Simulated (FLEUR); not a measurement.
# Collinear magnetic orders of Li2CuO2 with FLEUR, part 3 of 4

Wanted: the moments of Li2CuO2 and the energy of each order that was tried.

FLEUR MaX-R8.1; PBE with U = 6 eV on Cu d; all-electron FLAPW, Dirac cores, scalar-relativistic bands.

So far, largest spin moment in the muffin-tin sphere (μB): step 2 (order 1, typed as ferro +) 0.702; step 3 (start 2: antiferro q=(1/2,1/2,1/2) +-) 0.699.

### 4. Run 3 (antiferro q=(0,1/2,0) +-)

Reversing part of the moments tests the sign of the couplings between them.

This order needs a doubled cell of 10 atoms. The mesh is halved along the doubled vector, so that both cells sample the same points. The k list default-1 (kpts.xml, not shown) is a Γ-centred 10×5×10 mesh.

Input file inp.xml:

```
<?xml version="1.0" encoding="UTF-8" standalone="no"?>
<fleurInput fleurInputVersion="0.39">
   <comment>
      Li2CuO2
   </comment>
   <calculationSetup>
      <cutoffs Kmax="4.4" Gmax="13.2" GmaxXC="13.2" numbands="0"/>
      <scfLoop itmax="120" minDistance="0.0001" maxIterBroyd="15" imix="Anderson" alpha="0.05" precondParam="0.0" spinf="2.0" sdNocoIR="T"/>
      <coreElectrons ctail="T" frcor="F" kcrel="0" coretail_lmax="0"/>
      <xcFunctional name="pbe" relativisticCorrections="F"/>
      <magnetism jspins="2"/>
      <soc l_soc="F" theta="0.0" phi="0.0" spav="F"/>
      <expertModes spex="0" secvar="F"/>
      <geometryOptimization l_f="F" forcealpha="1.0" forcemix="BFGS" epsdisp="0.00001" epsforce="0.00001"/>
      <ldaU l_linMix="F" mixParam="0.05" spinf="1.0"/>
   </calculationSetup>
   <cell>
      <bzIntegration valenceElectrons="50.0" mode="hist" fermiSmearingEnergy="0.00183747">
         <kPointListSelection listName="default-1"/>
         <xi:include xmlns:xi="http://www.w3.org/2001/XInclude" href="kpts.xml"> </xi:include>
      </bzIntegration>
      <xi:include xmlns:xi="http://www.w3.org/2001/XInclude" href="sym.xml"> </xi:include>
      <bulkLattice scale="1.0">
         <bravaisMatrix>
            <row-1>   -2.7025162280517057     3.4529737152834805     8.8603588804120186</row-1>
            <row-2>    5.4050324561034113    -6.9059474305669610    17.7207177608240372</row-2>
            <row-3>    2.7025162280517057     3.4529737152834805    -8.8603588804120186</row-3>
         </bravaisMatrix>
      </bulkLattice>
   </cell>
   <atomSpecies>
      <species name="Lithium (Li)" element="Li" atomicNumber="3">
         <mtSphere radius="1.79" gridPoints="593" logIncrement="0.016"/>
         <atomicCutoffs lmax="6" lnonsphr="4"/>
         <electronConfig flipSpins="F">
            <coreConfig>(1s1/2)</coreConfig>
            <valenceConfig>(2s1/2)</valenceConfig>
            <stateOccupation state="(2s1/2)" spinUp="0.500000" spinDown="0.500000"/>
         </electronConfig>
         <energyParameters s="2" p="2" d="3" f="4"/>
      </species>
      <species name="Copper (Cu1.000" element="Cu" atomicNumber="29">
         <mtSphere radius="1.81" gridPoints="599" logIncrement="0.02"/>
         <atomicCutoffs lmax="8" lnonsphr="6"/>
         <electronConfig flipSpins="F">
            <coreConfig>(1s1/2) (2s1/2) (2p1/2) (2p3/2) (3s1/2) (3p1/2) (3p3/2)</coreConfig>
            <valenceConfig>(4s1/2) (3d3/2) (3d5/2)</valenceConfig>
            <stateOccupation state="(4s1/2)" spinUp="1.0" spinDown="0.0"/>
         </electronConfig>
         <energyParameters s="4" p="4" d="3" f="4"/>
         <ldaU l="2" U="6.0" J="0.0" l_amf="F"/>
      </species>
      <species name="Copper (Cu-1.000" element="Cu" atomicNumber="29">
         <mtSphere radius="1.81" gridPoints="599" logIncrement="0.02"/>
         <atomicCutoffs lmax="8" lnonsphr="6"/>
         <electronConfig flipSpins="F">
            <coreConfig>(1s1/2) (2s1/2) (2p1/2) (2p3/2) (3s1/2) (3p1/2) (3p3/2)</coreConfig>
            <valenceConfig>(4s1/2) (3d3/2) (3d5/2)</valenceConfig>
            <stateOccupation state="(4s1/2)" spinUp="0.0" spinDown="1.0"/>
         </electronConfig>
         <energyParameters s="4" p="4" d="3" f="4"/>
         <ldaU l="2" U="6.0" J="0.0" l_amf="F"/>
      </species>
      <species name="Oxygen (O)" element="O" atomicNumber="8">
         <mtSphere radius="1.79" gridPoints="593" logIncrement="0.018"/>
         <atomicCutoffs lmax="6" lnonsphr="4"/>
         <electronConfig flipSpins="F">
            <coreConfig>(1s1/2)</coreConfig>
            <valenceConfig>(2s1/2) (2p1/2) (2p3/2)</valenceConfig>
            <stateOccupation state="(2p1/2)" spinUp="0.666667" spinDown="0.666667"/>
            <stateOccupation state="(2p3/2)" spinUp="1.333333" spinDown="1.333333"/>
         </electronConfig>
         <energyParameters s="2" p="2" d="3" f="4"/>
      </species>
   </atomSpecies>
   <atomGroups>
      <atomGroup species="Lithium (Li)">
         <relPos label="                   1">-.2131000000 .1434500000 1.000/2.000</relPos>
         <relPos label="                   4">.2131000000 -.1434500000 1.000/2.000</relPos>
         <force calculate="T" relaxXYZ="TTT"/>
      </atomGroup>
      <atomGroup species="Lithium (Li)">
         <relPos label="                   2">-.2131000000 -.3565500000 1.000/2.000</relPos>
         <relPos label="                   3">.2131000000 .3565500000 1.000/2.000</relPos>
         <force calculate="T" relaxXYZ="TTT"/>
      </atomGroup>
      <atomGroup species="Copper (Cu1.000">
         <relPos label="                   5">1.000/2.000 .0000000000 1.000/2.000</relPos>
         <force calculate="T" relaxXYZ="TTT"/>
      </atomGroup>
      <atomGroup species="Copper (Cu-1.000">
         <relPos label="                   6">1.000/2.000 1.000/2.000 1.000/2.000</relPos>
         <force calculate="T" relaxXYZ="TTT"/>
      </atomGroup>
      <atomGroup species="Oxygen (O)">
         <relPos label="                   7">.3577000000 .1788500000 .0000000000</relPos>
         <relPos label="                  10">-.3577000000 -.1788500000 .0000000000</relPos>
         <force calculate="T" relaxXYZ="TTT"/>
      </atomGroup>
      <atomGroup species="Oxygen (O)">
         <relPos label="                   8">.3577000000 -.3211500000 .0000000000</relPos>
         <relPos label="                   9">-.3577000000 .3211500000 .0000000000</relPos>
         <force calculate="T" relaxXYZ="TTT"/>
      </atomGroup>
   </atomGroups>
   <output dos="F" band="F" slice="F">
      <bandDOS minEnergy="-.5*Htr" maxEnergy="0.5*Htr" sigma="0.015" storeEVData="T"/>
      <plotting iplot="0" polar="F">
         <plot TwoD="T" vec1="  1.0  0.0  0.0" vec2="  0.0  1.0  0.0" vec3="  0.0  0.0  1.0" zero="  0.0  0.0  0.0" file="plot"/>
      </plotting>
      <moessbauerParams electricFieldGradient="F" isomerShift="F" coreHyperfine="F" valenceHyperfine="F"/>
   </output>
</fleurInput>
```

Input file crystal.txt:

```
Li2CuO2
&input film=F cartesian=F /
-1.43011000000  1.82723500000  4.68870000000
2.86022000000  -3.65447000000  9.37740000000
1.43011000000  1.82723500000  -4.68870000000
1.8897261246
1.0 1.0 1.0

10
3 0.78690000000  0.14345000000  0.50000000000
3 0.78690000000  0.64345000000  0.50000000000
3 0.21310000000  0.35655000000  0.50000000000
3 0.21310000000  0.85655000000  0.50000000000
29 0.50000000000  0.00000000000  0.50000000000 : 1.000
29 0.50000000000  0.50000000000  0.50000000000 : -1.000
8 0.35770000000  0.17885000000  0.00000000000
8 0.35770000000  0.67885000000  0.00000000000
8 0.64230000000  0.32115000000  0.00000000000
8 0.64230000000  0.82115000000  0.00000000000

&kpt div1=10 div2=5 div3=10 gamma=T /
```

On the command line:

```
> OMP_NUM_THREADS=1 inpgen -f crystal.txt > inpgen.log  # inp.xml is then edited as shown
> OMP_NUM_THREADS=1 mpirun -n 4 fleur_MPI > fleur.log
```

Output:

```text
[banner, memory and clock lines left out]
Welcome to FLEUR        (www.flapw.de)
      MaX-Release 8.1          (www.max-centre.eu)

 ========== k-point set info ==========
 Selected k-point list: default-1
 k-point list type: mesh
 10 x 5 x 10
 Number of k points: 252

 [... set-up left out ...]
 no density matrix found ... skipping LDA+U
Nuclear radius smaller than smallest radial mesh point for atom type 1 -- skipping its core isomer shift
Nuclear radius smaller than smallest radial mesh point for atom type 2 -- skipping its core isomer shift
 Reset of history
[...]
[... left out ...]
            <freeEnergy value="-3641.1174000121"/>
            <extrapolationTo0K value="-3641.1165015200"/>
         </totalEnergy>
         [... left out ...]
         <ldaUDensityMatrixConvergence>
            <distance spin="1" distance="0.122187"/>
            <distance spin="2" distance="0.122187"/>
         </ldaUDensityMatrixConvergence>
         <densityConvergence units="me/bohr^3">
            <chargeDensity spin="1" distance="1.0832308634"/>
            <chargeDensity spin="2" distance="1.0832304095"/>
            <overallChargeDensity distance="2.1135785457"/>
            <spinDensity distance="0.4757522231"/>
         </densityConvergence>
      </iteration>
```

Run time: 34 min. Hardware: 4 MPI ranks of Arm Neoverse V1, shared host; peak memory 0.79 GiB.

The run was cut off at its time limit.

After 29 cycles the density distance stands at 2.1 me/bohr³, above the threshold of 0.0001.

### 5. Run 4 (antiferro q=(0,1/2,1/2) +-)

Another pattern of signs weighs the neighbour shells otherwise.

The cell is doubled to 10 atoms to hold this order. The mesh is halved along the doubled vector, so that both cells sample the same points.

inp.xml, as its differences from that of step 4:

```diff
@@ -26,3 +26,3 @@
             <row-2>    5.4050324561034113    -6.9059474305669610    17.7207177608240372</row-2>
-            <row-3>    2.7025162280517057     3.4529737152834805    -8.8603588804120186</row-3>
+            <row-3>    5.4050324561034113     0.0000000000000000     0.0000000000000000</row-3>
          </bravaisMatrix>
@@ -77,4 +77,4 @@
       <atomGroup species="Lithium (Li)">
-         <relPos label="                   1">-.2131000000 .1434500000 1.000/2.000</relPos>
-         <relPos label="                   4">.2131000000 -.1434500000 1.000/2.000</relPos>
+         <relPos label="                   1">-.2131000000 -.3565500000 1.000/2.000</relPos>
+         <relPos label="                   4">.2131000000 .3565500000 1.000/2.000</relPos>
          <force calculate="T" relaxXYZ="TTT"/>
@@ -82,4 +82,4 @@
       <atomGroup species="Lithium (Li)">
-         <relPos label="                   2">-.2131000000 -.3565500000 1.000/2.000</relPos>
-         <relPos label="                   3">.2131000000 .3565500000 1.000/2.000</relPos>
+         <relPos label="                   2">-.2131000000 .1434500000 1.000/2.000</relPos>
+         <relPos label="                   3">.2131000000 -.1434500000 1.000/2.000</relPos>
          <force calculate="T" relaxXYZ="TTT"/>
@@ -87,3 +87,3 @@
       <atomGroup species="Copper (Cu1.000">
-         <relPos label="                   5">1.000/2.000 .0000000000 1.000/2.000</relPos>
+         <relPos label="                   5">1.000/2.000 1.000/2.000 1.000/2.000</relPos>
          <force calculate="T" relaxXYZ="TTT"/>
@@ -91,3 +91,3 @@
       <atomGroup species="Copper (Cu-1.000">
-         <relPos label="                   6">1.000/2.000 1.000/2.000 1.000/2.000</relPos>
+         <relPos label="                   6">1.000/2.000 .0000000000 1.000/2.000</relPos>
          <force calculate="T" relaxXYZ="TTT"/>
@@ -95,4 +95,4 @@
       <atomGroup species="Oxygen (O)">
-         <relPos label="                   7">.3577000000 .1788500000 .0000000000</relPos>
-         <relPos label="                  10">-.3577000000 -.1788500000 .0000000000</relPos>
+         <relPos label="                   7">.3577000000 -.0711500000 .0000000000</relPos>
+         <relPos label="                   9">-.3577000000 .0711500000 .0000000000</relPos>
          <force calculate="T" relaxXYZ="TTT"/>
@@ -100,4 +100,4 @@
       <atomGroup species="Oxygen (O)">
-         <relPos label="                   8">.3577000000 -.3211500000 .0000000000</relPos>
-         <relPos label="                   9">-.3577000000 .3211500000 .0000000000</relPos>
+         <relPos label="                   8">.3577000000 .4288500000 .0000000000</relPos>
+         <relPos label="                  10">-.3577000000 -.4288500000 .0000000000</relPos>
          <force calculate="T" relaxXYZ="TTT"/>
```

Input file crystal.txt:

```
Li2CuO2
&input film=F cartesian=F /
-1.43011000000  1.82723500000  4.68870000000
2.86022000000  -3.65447000000  9.37740000000
2.86022000000  0.00000000000  0.00000000000
1.8897261246
1.0 1.0 1.0

10
3 0.78690000000  0.89345000000  0.50000000000
3 0.78690000000  0.39345000000  0.50000000000
3 0.21310000000  0.10655000000  0.50000000000
3 0.21310000000  0.60655000000  0.50000000000
29 0.50000000000  0.75000000000  0.50000000000 : 1.000
29 0.50000000000  0.25000000000  0.50000000000 : -1.000
8 0.35770000000  0.17885000000  0.00000000000
8 0.35770000000  0.67885000000  0.00000000000
8 0.64230000000  0.32115000000  0.00000000000
8 0.64230000000  0.82115000000  0.00000000000

&kpt div1=10 div2=5 div3=10 gamma=T /
```

Output:

```text
[banner, memory and clock lines left out]
Welcome to FLEUR        (www.flapw.de)
      MaX-Release 8.1          (www.max-centre.eu)

 ========== k-point set info ==========
 Selected k-point list: default-1
 k-point list type: mesh
 10 x 5 x 10
 Number of k points: 252

 [... set-up left out ...]
 no density matrix found ... skipping LDA+U
Nuclear radius smaller than smallest radial mesh point for atom type 1 -- skipping its core isomer shift
Nuclear radius smaller than smallest radial mesh point for atom type 2 -- skipping its core isomer shift
 Reset of history
[...]
[... left out ...]
            <freeEnergy value="-3641.1681779986"/>
            <extrapolationTo0K value="-3641.1681779986"/>
         </totalEnergy>
         [... left out ...]
         <ldaUDensityMatrixConvergence>
            <distance spin="1" distance="0.000008"/>
            <distance spin="2" distance="0.000008"/>
         </ldaUDensityMatrixConvergence>
         <densityConvergence units="me/bohr^3">
            <chargeDensity spin="1" distance="0.0000630346"/>
            <chargeDensity spin="2" distance="0.0000630346"/>
            <overallChargeDensity distance="0.0000878682"/>
            <spinDensity distance="0.0000904026"/>
         </densityConvergence>
      </iteration>
```

Wall time 24 min (4 MPI ranks); peak memory 0.78 GiB; 1.6 h of CPU time.

Numbers from this step:

| Quantity | Value |
| --- | --- |
| free energy | -99081.2337 eV |
| program's band gap on this mesh (in a metal only a level spacing) | 2.017 eV |
| magnetization | 0 μB |
| final state | antiferromagnetic |
| largest moment | 0.7013 μB |

It lies 1.63 meV a seeded atom under the first start, and its largest moment is 0.701 μB against 0.702 μB.

### 6. Order 5, typed as antiferro q=(0,0,1/2) +-

An opposed order shows whether neighbours prefer unlike signs.

This order needs a doubled cell of 10 atoms. The mesh is halved along the doubled vector, so that both cells sample the same points. The k list default-1 (kpts.xml, not shown) is a Γ-centred 10×10×5 mesh.

inp.xml, as its differences from that of step 5:

```diff
@@ -25,4 +25,4 @@
             <row-1>   -2.7025162280517057     3.4529737152834805     8.8603588804120186</row-1>
-            <row-2>    5.4050324561034113    -6.9059474305669610    17.7207177608240372</row-2>
-            <row-3>    5.4050324561034113     0.0000000000000000     0.0000000000000000</row-3>
+            <row-2>    2.7025162280517057    -3.4529737152834805     8.8603588804120186</row-2>
+            <row-3>    5.4050324561034113     6.9059474305669610   -17.7207177608240372</row-3>
          </bravaisMatrix>
@@ -77,4 +77,4 @@
       <atomGroup species="Lithium (Li)">
-         <relPos label="                   1">-.2131000000 -.3565500000 1.000/2.000</relPos>
-         <relPos label="                   4">.2131000000 .3565500000 1.000/2.000</relPos>
+         <relPos label="                   1">-.2131000000 .2869000000 .0000000000</relPos>
+         <relPos label="                   3">.2131000000 -.2869000000 .0000000000</relPos>
          <force calculate="T" relaxXYZ="TTT"/>
@@ -82,4 +82,4 @@
       <atomGroup species="Lithium (Li)">
-         <relPos label="                   2">-.2131000000 .1434500000 1.000/2.000</relPos>
-         <relPos label="                   3">.2131000000 -.1434500000 1.000/2.000</relPos>
+         <relPos label="                   2">-.2131000000 .2869000000 1.000/2.000</relPos>
+         <relPos label="                   4">.2131000000 -.2869000000 1.000/2.000</relPos>
          <force calculate="T" relaxXYZ="TTT"/>
@@ -87,3 +87,3 @@
       <atomGroup species="Copper (Cu1.000">
-         <relPos label="                   5">1.000/2.000 1.000/2.000 1.000/2.000</relPos>
+         <relPos label="                   5">1.000/2.000 .0000000000 .0000000000</relPos>
          <force calculate="T" relaxXYZ="TTT"/>
@@ -95,4 +95,4 @@
       <atomGroup species="Oxygen (O)">
-         <relPos label="                   7">.3577000000 -.0711500000 .0000000000</relPos>
-         <relPos label="                   9">-.3577000000 .0711500000 .0000000000</relPos>
+         <relPos label="                   7">.3577000000 .3577000000 -1.000/4.000</relPos>
+         <relPos label="                  10">-.3577000000 -.3577000000 1.000/4.000</relPos>
          <force calculate="T" relaxXYZ="TTT"/>
@@ -100,4 +100,4 @@
       <atomGroup species="Oxygen (O)">
-         <relPos label="                   8">.3577000000 .4288500000 .0000000000</relPos>
-         <relPos label="                  10">-.3577000000 -.4288500000 .0000000000</relPos>
+         <relPos label="                   8">.3577000000 .3577000000 1.000/4.000</relPos>
+         <relPos label="                   9">-.3577000000 -.3577000000 -1.000/4.000</relPos>
          <force calculate="T" relaxXYZ="TTT"/>
```

Input file crystal.txt:

```
Li2CuO2
&input film=F cartesian=F /
-1.43011000000  1.82723500000  4.68870000000
1.43011000000  -1.82723500000  4.68870000000
2.86022000000  3.65447000000  -9.37740000000
1.8897261246
1.0 1.0 1.0

10
3 0.78690000000  0.28690000000  0.25000000000
3 0.78690000000  0.28690000000  0.75000000000
3 0.21310000000  0.71310000000  0.25000000000
3 0.21310000000  0.71310000000  0.75000000000
29 0.50000000000  0.00000000000  0.25000000000 : 1.000
29 0.50000000000  0.00000000000  0.75000000000 : -1.000
8 0.35770000000  0.35770000000  0.00000000000
8 0.35770000000  0.35770000000  0.50000000000
8 0.64230000000  0.64230000000  0.00000000000
8 0.64230000000  0.64230000000  0.50000000000

&kpt div1=10 div2=10 div3=5 gamma=T /
```

Output:

```text
[banner, memory and clock lines left out]
Welcome to FLEUR        (www.flapw.de)
      MaX-Release 8.1          (www.max-centre.eu)

 ========== k-point set info ==========
 Selected k-point list: default-1
 k-point list type: mesh
 10 x 10 x 5
 Number of k points: 252

 [... set-up left out ...]
 no density matrix found ... skipping LDA+U
Nuclear radius smaller than smallest radial mesh point for atom type 1 -- skipping its core isomer shift
Nuclear radius smaller than smallest radial mesh point for atom type 2 -- skipping its core isomer shift
 Reset of history
[...]
[... left out ...]
            <freeEnergy value="-3641.1676233811"/>
            <extrapolationTo0K value="-3641.1676233811"/>
         </totalEnergy>
         [... left out ...]
         <ldaUDensityMatrixConvergence>
            <distance spin="1" distance="0.000006"/>
            <distance spin="2" distance="0.000006"/>
         </ldaUDensityMatrixConvergence>
         <densityConvergence units="me/bohr^3">
            <chargeDensity spin="1" distance="0.0000839422"/>
            <chargeDensity spin="2" distance="0.0000839422"/>
            <overallChargeDensity distance="0.0001273462"/>
            <spinDensity distance="0.0001093988"/>
         </densityConvergence>
      </iteration>
```

It took 34 min on 4 MPI ranks; peak memory 0.79 GiB.

The run was cut off at its time limit.

After 28 cycles the density distance stands at 1.3e-4 me/bohr³, still falling.

[end of part 3 of 4]

[Logs and program files are shortened in this print: banners, set-up blocks, solver, clock and traceback lines can be left out without a mark of their own.]

[Logs are printed without paths, hosts, clocks, repeated set-up lines and the standing remarks that a program may print on its own settings, such as how far it seeks lower states.]

[Hosts, paths, dates, database ids (printed as entryN), source tags and the programs' standing remarks are cut or masked in the printed files.]

[Where a cell is said to come from a database of computed structures, the database is the Materials Project.]
